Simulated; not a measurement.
# V_Cs (−1) in a 54-atom cell of CsBr (Pm-3m), part 2 of 2

Aim: the structure, spin and electronic states of V_Cs in CsBr (Pm-3m) with charge −1. The model is a cell of 54 host atoms with 1 Cs taken out.

Plane-wave PAW DFT, PBEsol; relaxation and single points of a defect supercell at fixed charge in a uniform background.

So far: The structure; Relaxation, PBEsol.

### Step 3. Single point

Level of this step: plane-wave PAW DFT, PBEsol; single point of a charged defect supercell on the structure relaxed with PBEsol; PAW set soft_1.

Defect states can disperse in a cell of this size, so the energy is taken again at a 2×2×2 shifted mesh, on the relaxed structure. This run also reports how far each state near the gap is spread.

The sampling is now a 2×2×2 shifted mesh.

qm1.point/input.yaml reads:

```yaml
crystal:
  checkpoint: "../qm1.relax.run"
  host: checkpoint
total_charge: -1
basis:
  ecutwfc: 420
  xc_grid: 2
hamiltonian:
  xc: pbesol
  pseudopotentials: { kind: paw, paw: { folder: soft_1 }, xc_functional: pbe }
kpoints:
  mp_grid: { grid: [2, 2, 2], shift: [0.5, 0.5, 0.5] }
scf:
  occupations: { method: fermi_dirac, width: 0.01 }
  max_iter: 100
output:
  forces: true
  eigenvalues: true
  charged_corrections:
    epsilon: 2.98
    static_epsilon: 12.13
    defect_position: [0.666667, 0.666667, 0.666667]
  eigenstates: { localisation: true }
  populations: true
  band_densities: [{ bands: [v1, v1] }, { bands: [c1, c1] }]
  write_density: true
  write_potential: true
  volumetric_format: npy
  elf: true
checkpoint:
  read: "../qm1.relax.run"
  write: "../qm1.point.run"
  compress: false
  write_wavefunctions: false
  write_every: 100000
```

The run is started by

```
> dft run input.yaml --threads 4 --pin off --max-ram 15073MiB --backend cpu --events-out ev --progress --plain --runs-dir out
```

Numbers of over 12 decimals in the logs are rounded to 6 here.

The log of the run:

```text
[...]
crystal.checkpoint: the structure is that of <dir>, a `relax` run, at its step 4: its result, under pbesol at a charge of -1 e; 53 atoms read, 0 with a starting moment; crystal.structure_sha256 for this input is
[...]
Crystal: 53 atoms, lattice volume = 2061.928 Å³
Basis set: ecut = 420 eV, 40339 PW (Γ), exchange–correlation on 180×180×180 points (8 copies of the dense FFT grid, shifted against one another)
Bands: 265, of which v1, the nominal top of the filled ones, is band 212 counted from 1 (211 counted from 0)
Symmetry: 1 space group operations
[...]
k-points: 4 of 8 (time reversal used)
[...]
iter 1 solved again at ethr=1.55e-7 eV; its pass at ethr=3.10e-3 eV (dr2=6.57e-4 eV) is discarded
[...]
SCF iter   3: F=-219207.898124 eV  HF=-219207.898124 eV  |F-HF|=1.17e-8  |Δ(HF+E_count)|=   1.57e-9  Δρ=3.51e-7  dr2=5.52e-9  ethr=2.36e-11  ⟨swp⟩=12.0  Hψ=7766  notcnv=0
SCF 1 converged in 3 iterations: F = -219207.898124 eV  dr2 = 5.52e-9
[...]
WARN: The input density's exchange-correlation potential varies sharply where the density is thin. Do not read a vacuum level from v_tot or v_xc, or from such a field of the output density. [...]
SCF converged after 3 iterations
Free energy (F): -219207.898124 eV
[...]
Internal energy: -219207.898124 eV  (E = F + TS)
E sigma→0 (E₀):  -219207.898124 eV
Fermi energy:    5.500441 eV
[...]
--- Forces (eV/Å), atoms counted from 1 ---
  atom   1  Cs    -0.00046037    -0.00015307    -0.00020598
  atom   2  Br    -0.00008178    -0.00029449     0.00008585
  [... 14 atoms left out ...]
  atom  17  Cs    -0.00370264     0.00041862    -0.00043204
  [... 10 atoms left out ...]
  atom  28  Br     0.00075968     0.00060250     0.00033512
  [... 1 atom left out ...]
  atom  30  Br    -0.00025431    -0.00028638    -0.00014060
  [... 3 atoms left out ...]
  atom  34  Br     0.00032203    -0.00025416     0.00051090
  [... 1 atom left out ...]
  atom  36  Br     0.00085443    -0.00031047    -0.00082289
  [... 4 atoms left out ...]
  atom  41  Cs    -0.00004466    -0.00398083    -0.00013302
  [... 4 atoms left out ...]
  atom  46  Br    -0.00033106     0.00016580     0.00009877
  [... 1 atom left out ...]
  atom  48  Br    -0.00042793     0.00071519    -0.00048689
  [... 3 atoms left out ...]
  atom  52  Br     0.00005840    -0.00044629     0.00061285
  atom  53  Br    -0.00038359    -0.00060559    -0.00017728
  max |Σ_I F_I| component: 4.16e-6 eV/Å
--- Charged-cell corrections in eV (Makov–Payne, q = -1.000 e, ε = 2.980 of the electrons, 12.130 with the ions) ---
[...]
E_corr1          = +0.538583  (monopole, q²α_M/2εL)
  F Makov-Payne    = n/a  (the rows are of the electrons' constant alone; dft place-levels tells what screens the charge)
[...]
--- Band table (eV) ---
[...]
[... further k-points left out ...]
--- Löwdin populations: 53 sites ---
  site symbol       q [e]
     0     Cs      8.2509
     1     Br      7.6720
  [... 14 atoms left out ...]
    16     Cs      8.2443
  [... 10 atoms left out ...]
    27     Br      7.6792
  [... 1 atom left out ...]
    29     Br      7.6792
  [... 3 atoms left out ...]
    33     Br      7.6792
  [... 1 atom left out ...]
    35     Br      7.6792
  [... 4 atoms left out ...]
    40     Cs      8.2443
  [... 4 atoms left out ...]
    45     Br      7.6792
  [... 1 atom left out ...]
    47     Br      7.6792
  [... 3 atoms left out ...]
    51     Br      7.6792
    52     Br      7.6792
  spilling = 0.005496 (of n_electrons = 424.000000)
--- Band densities, each state counted as filled ---
  window                                       electrons  max residual (eV)  cut levels
  bands: [v1, v1]                               2.000000             2.9e-9           4
  bands: [c1, c1]                               2.000000             4.9e-4           0
```

Elapsed: 2.9 min, on 4 threads of Arm Neoverse V1, shared host; peak memory 8.6 GiB.

Reading the cycles: dr2 is the Hartree energy of the density residual (eV), the measure of convergence; HF is the Harris–Foulkes estimate of the energy, which meets the free energy F at convergence.

Under PBEsol at a 2×2×2 shifted mesh the largest force component on this structure is 0.00 eV/Å.

States next to the filling edge at the first k-point, on the run's own zero (eigenstates.tsv). The participation number counts the atoms that a state is spread over, of 53; bands count from 0.

| spin | band | energy (eV) | occupation | participation | largest share on | share |
| --- | --- | --- | --- | --- | --- | --- |
| both | 206 | 2.959 | 2.00 | 10.2 | Br53 | 0.19 |
| both | 207 | 2.959 | 2.00 | 15.1 | Br34 | 0.13 |
| both | 208 | 2.959 | 2.00 | 15.2 | Br30 | 0.13 |
| both | 209 | 2.989 | 2.00 | 16.6 | Br34 | 0.09 |
| both | 210 | 2.993 | 2.00 | 23.8 | Br30 | 0.06 |
| both | 211 | 2.993 | 2.00 | 23.8 | Br30 | 0.06 |
| both | 212 | 7.998 | 0.00 | 52.9 | Cs1 | 0.02 |
| both | 213 | 8.139 | 0.00 | 42.9 | Cs1 | 0.03 |
| both | 214 | 8.139 | 0.00 | 42.9 | Cs1 | 0.03 |
| both | 215 | 8.434 | 0.00 | 39.1 | Cs15 | 0.04 |
| both | 216 | 8.452 | 0.00 | 37.9 | Cs23 | 0.06 |

Under PBEsol at the first k-point of a 2×2×2 shifted mesh, the highest filled state is spread over 24 of 53 atoms, and the lowest empty one, 5.01 eV above it, is spread over 53 of 53 atoms.

Valence electrons by atom (Löwdin), nearest atoms first, with the excess over far atoms of the same element, which can also hold differences between inequivalent host sites (the log counts sites from 0):

| atom | distance from the centre (Å) | electrons | excess |
| --- | --- | --- | --- |
| Br53 | 3.80 | 7.679 | 0.007 |
| Br52 | 3.80 | 7.679 | 0.007 |
| Br48 | 3.80 | 7.679 | 0.007 |
| Br46 | 3.81 | 7.679 | 0.007 |
| Br36 | 3.81 | 7.679 | 0.007 |
| Br34 | 3.81 | 7.679 | 0.007 |
| Br30 | 3.81 | 7.679 | 0.007 |
| Br28 | 3.81 | 7.679 | 0.007 |

Smooth density of the highest filled band in the ac plane at fractional y = 0.667, through the centre, with atoms of Cs within 0.45 Å of it.

Ten even steps from '0' (-0.13 × 1e-3 Å⁻³) to '9' (1.06 × 1e-3 Å⁻³), each cell a mean:
```
355311111464354211112352144211111354
642111111135631112211248973111221124
211111111111111222221124531112222111
111111111111112222222111111122222211
111111111111111222221111111122222111
211111111112221111111111111111111112
542111111235544311111111111111112444
275211111375029831111111111111125960
364211111365238631111111111111124862
431111111124442111111111111111111234
111111111111111112211111111112221111
111111111111111222221111111122222211
111111111111111222221112211122222211
321111111122321122221136752112222112
763111111246642111111257764111111135
046311112562146311112451035211112462
256311112463356311111356664211112464
653111111245642111111124532111111135
211111111112211111111111111111111111
111111111111111111111111111111111111
111111111111111111111111111111111111
321111111123321111211112211111211112
654211111356653211111236752111111246
046311112561057311111354355211112572
```
Columns run along a (12.7 Å), rows up along c (12.7 Å). Atoms in or near the plane, at fractional coordinates: Cs at (0.00, 0.00), Cs at (0.00, 0.33), Cs at (0.98, 0.67), Cs at (0.33, 0.00), Cs at (0.33, 0.33), Cs at (0.35, 0.67), Cs at (0.67, 0.98), Cs at (0.67, 0.35).

Smooth density of the lowest empty band in the ac plane at fractional y = 0.667, through the centre, with atoms of Cs within 0.45 Å of it.

Values in units of 1e-3 Å⁻³, 13 rows by 16 columns, each cell a mean:
```
1.4 0.5 1.6 1.1 0.9 1.4 0.6 1.2 1.2 0.5 1.2 1.2 0.6 1.4 0.7 1.1
1.0 1.3 1.3 1.3 1.1 1.0 1.1 1.2 1.1 0.9 0.6 0.7 1.0 1.2 1.2 1.0
1.2 1.4 1.3 1.4 1.3 1.1 1.1 1.1 1.1 1.2 1.2 1.2 1.1 1.1 1.1 1.1
1.1 0.7 1.6 1.4 0.6 1.4 0.7 0.8 1.2 1.2 1.1 1.1 1.2 1.1 0.5 1.1
1.9 0.5 1.7 1.3 0.8 1.6 1.1 0.7 1.2 1.1 1.1 1.1 1.2 1.2 0.5 1.3
0.7 1.1 1.5 1.4 0.9 0.7 0.6 1.0 1.1 1.2 1.2 1.2 1.1 1.1 0.8 0.6
1.5 1.4 1.3 1.3 1.5 1.4 1.3 1.1 1.1 1.1 1.1 1.1 1.1 1.1 1.2 1.4
0.8 0.8 1.5 1.3 0.6 0.8 0.6 1.2 1.2 0.5 0.9 0.7 0.8 1.3 1.0 0.6
1.8 0.6 1.6 1.0 1.5 1.3 1.0 1.1 1.3 0.6 1.6 1.7 0.6 1.5 0.6 1.6
1.1 0.7 1.6 1.3 0.6 1.2 0.6 1.3 1.4 0.8 0.8 0.6 1.1 1.5 0.9 0.8
1.5 1.5 1.4 1.4 1.5 1.5 1.5 1.3 1.3 1.5 1.7 1.6 1.4 1.2 1.4 1.5
0.8 1.2 1.5 1.4 0.9 0.7 1.0 1.3 1.4 1.2 1.0 1.1 1.3 1.4 1.2 0.8
1.8 0.5 1.6 1.1 1.2 1.6 0.9 1.2 1.4 0.5 1.7 1.2 0.8 1.5 0.6 1.5
```
Columns run along a (12.7 Å), rows up along c (12.7 Å). Atoms in or near the plane, at fractional coordinates: Cs at (0.00, 0.00), Cs at (0.00, 0.33), Cs at (0.98, 0.67), Cs at (0.33, 0.00), Cs at (0.33, 0.33), Cs at (0.35, 0.67), Cs at (0.67, 0.98), Cs at (0.67, 0.35).

Electrostatic potential energy in the ac plane at fractional y = 0.667, through the centre, with atoms of Cs within 0.45 Å of it. With pseudopotentials it is smooth inside the atoms' cores, unlike the true potential.

Ten even steps from '0' (-20 eV) to '9' (9 eV), each cell a mean:
```
001589987300001589987200000589987300
125799998642125789998520013789998642
788999999887778999999876567899999887
999999999999999999999999999999999999
899999999998889999999999999999999988
678999999886667899999999999999998865
025899998731001589999999999999987300
003789998510000278999999999999984000
003789998610000378999999999999985100
247899999853124689999999999999997521
788999999988778899999999999999999887
999999999999999999999999999999999999
889999999998889999999988889999999998
567899999876567899998753346899999876
013789998520013789987400001689998520
000588987200000588987200000588987200
001589987300001589987410002689987300
125789998642125789998864457899998642
788999999887788999999988889999999887
899999999999899999999999999999999999
889999999998889999999999999999999998
567899999876567899999887788999999876
013789998520013789998742125889998520
000588987200000588987300001589987200
```
Columns run along a (12.7 Å; values clipped at the 3rd and 97th percentile), rows up along c (12.7 Å). Atoms in or near the plane, at fractional coordinates: Cs at (0.00, 0.00), Cs at (0.00, 0.33), Cs at (0.98, 0.67), Cs at (0.33, 0.00), Cs at (0.33, 0.33), Cs at (0.35, 0.67), Cs at (0.67, 0.98), Cs at (0.67, 0.35).

From the caveats of place-levels on the PBEsol run of this state at a 2×2×2 shifted mesh, each cut to its opening words:

- charge −1: it parts from the run at its places by a charge that spreads by about 4.4 Å along one vector (2.2 Å or more is wide), by its potential at epsilon 2.98, taken [...]
- charge −1: its alignment with the host at atomic sites is doubtful: the mean over the far sites moves by +0.0984 eV from their farther parts to their nearer, more than [...]

### Step 4. Outcome

```
charge                                                                 : −1
total moment                                                           : none, the run has no spin polarisation
energy gained in the first finished relaxation of this state as set up : 0.43 eV, from the randomly displaced start
largest displacement from the ideal sites                              : 0.20 Å
atoms nearest to the centre                                            : Br 3.80, Br 3.80, Br 3.80, Br 3.81, Br 3.81, Br 3.81, Br 3.81, Br 3.81 Å
highest filled state at the first k-point                              : spread over 24 of 53 atoms
lowest empty state at the first k-point                                : 5.01 eV above it, spread over 53 of 53 atoms
```

**Reading.** At charge −1 the cell relaxes by 0.43 eV from its start (a figure that depends in part on that start) in its first finished relaxation; after the last one (PBEsol) atoms stand up to 0.20 Å from the ideal sites; at the first k-point the highest filled state is spread over 24 of 53 atoms and the lowest empty one lies 5.01 eV above it. place-levels (PBEsol) holds charge −1 at 0 μB, and puts (0/−1) at 0.07 eV above the valence top, with a gap of 4.45 eV. The energy fell by 0.429 eV from the randomly displaced start; against the sites as typed, Cs51 ends farthest off, by 0.20 Å, once the mean shift is taken out. Against a neutral run at the same places, place-levels reads the difference in charge as wide (4.41 Å where it is widest against the cell, wide from 2.20 Å); the carrier so read can be that of either run. Keep in mind: PBEsol makes the gap too small and tends to spread out bound carriers; spin–orbit coupling, which can matter with heavy atoms, is left out.

[Logs are printed without paths, hosts, clocks, repeated set-up lines and the standing remarks that a program may print on its own settings, such as how far it seeks lower states.]

[Hosts, paths, dates, database ids (printed as entryN), source tags and the programs' standing remarks are cut or masked in the printed files.]

[A defect's name tells the site on which it was built; relaxed atoms can leave that site.]

[For some hosts the program warned that the k-mesh of the response run may be too coarse for force constants and the static dielectric constant; such warnings are not shown here.]
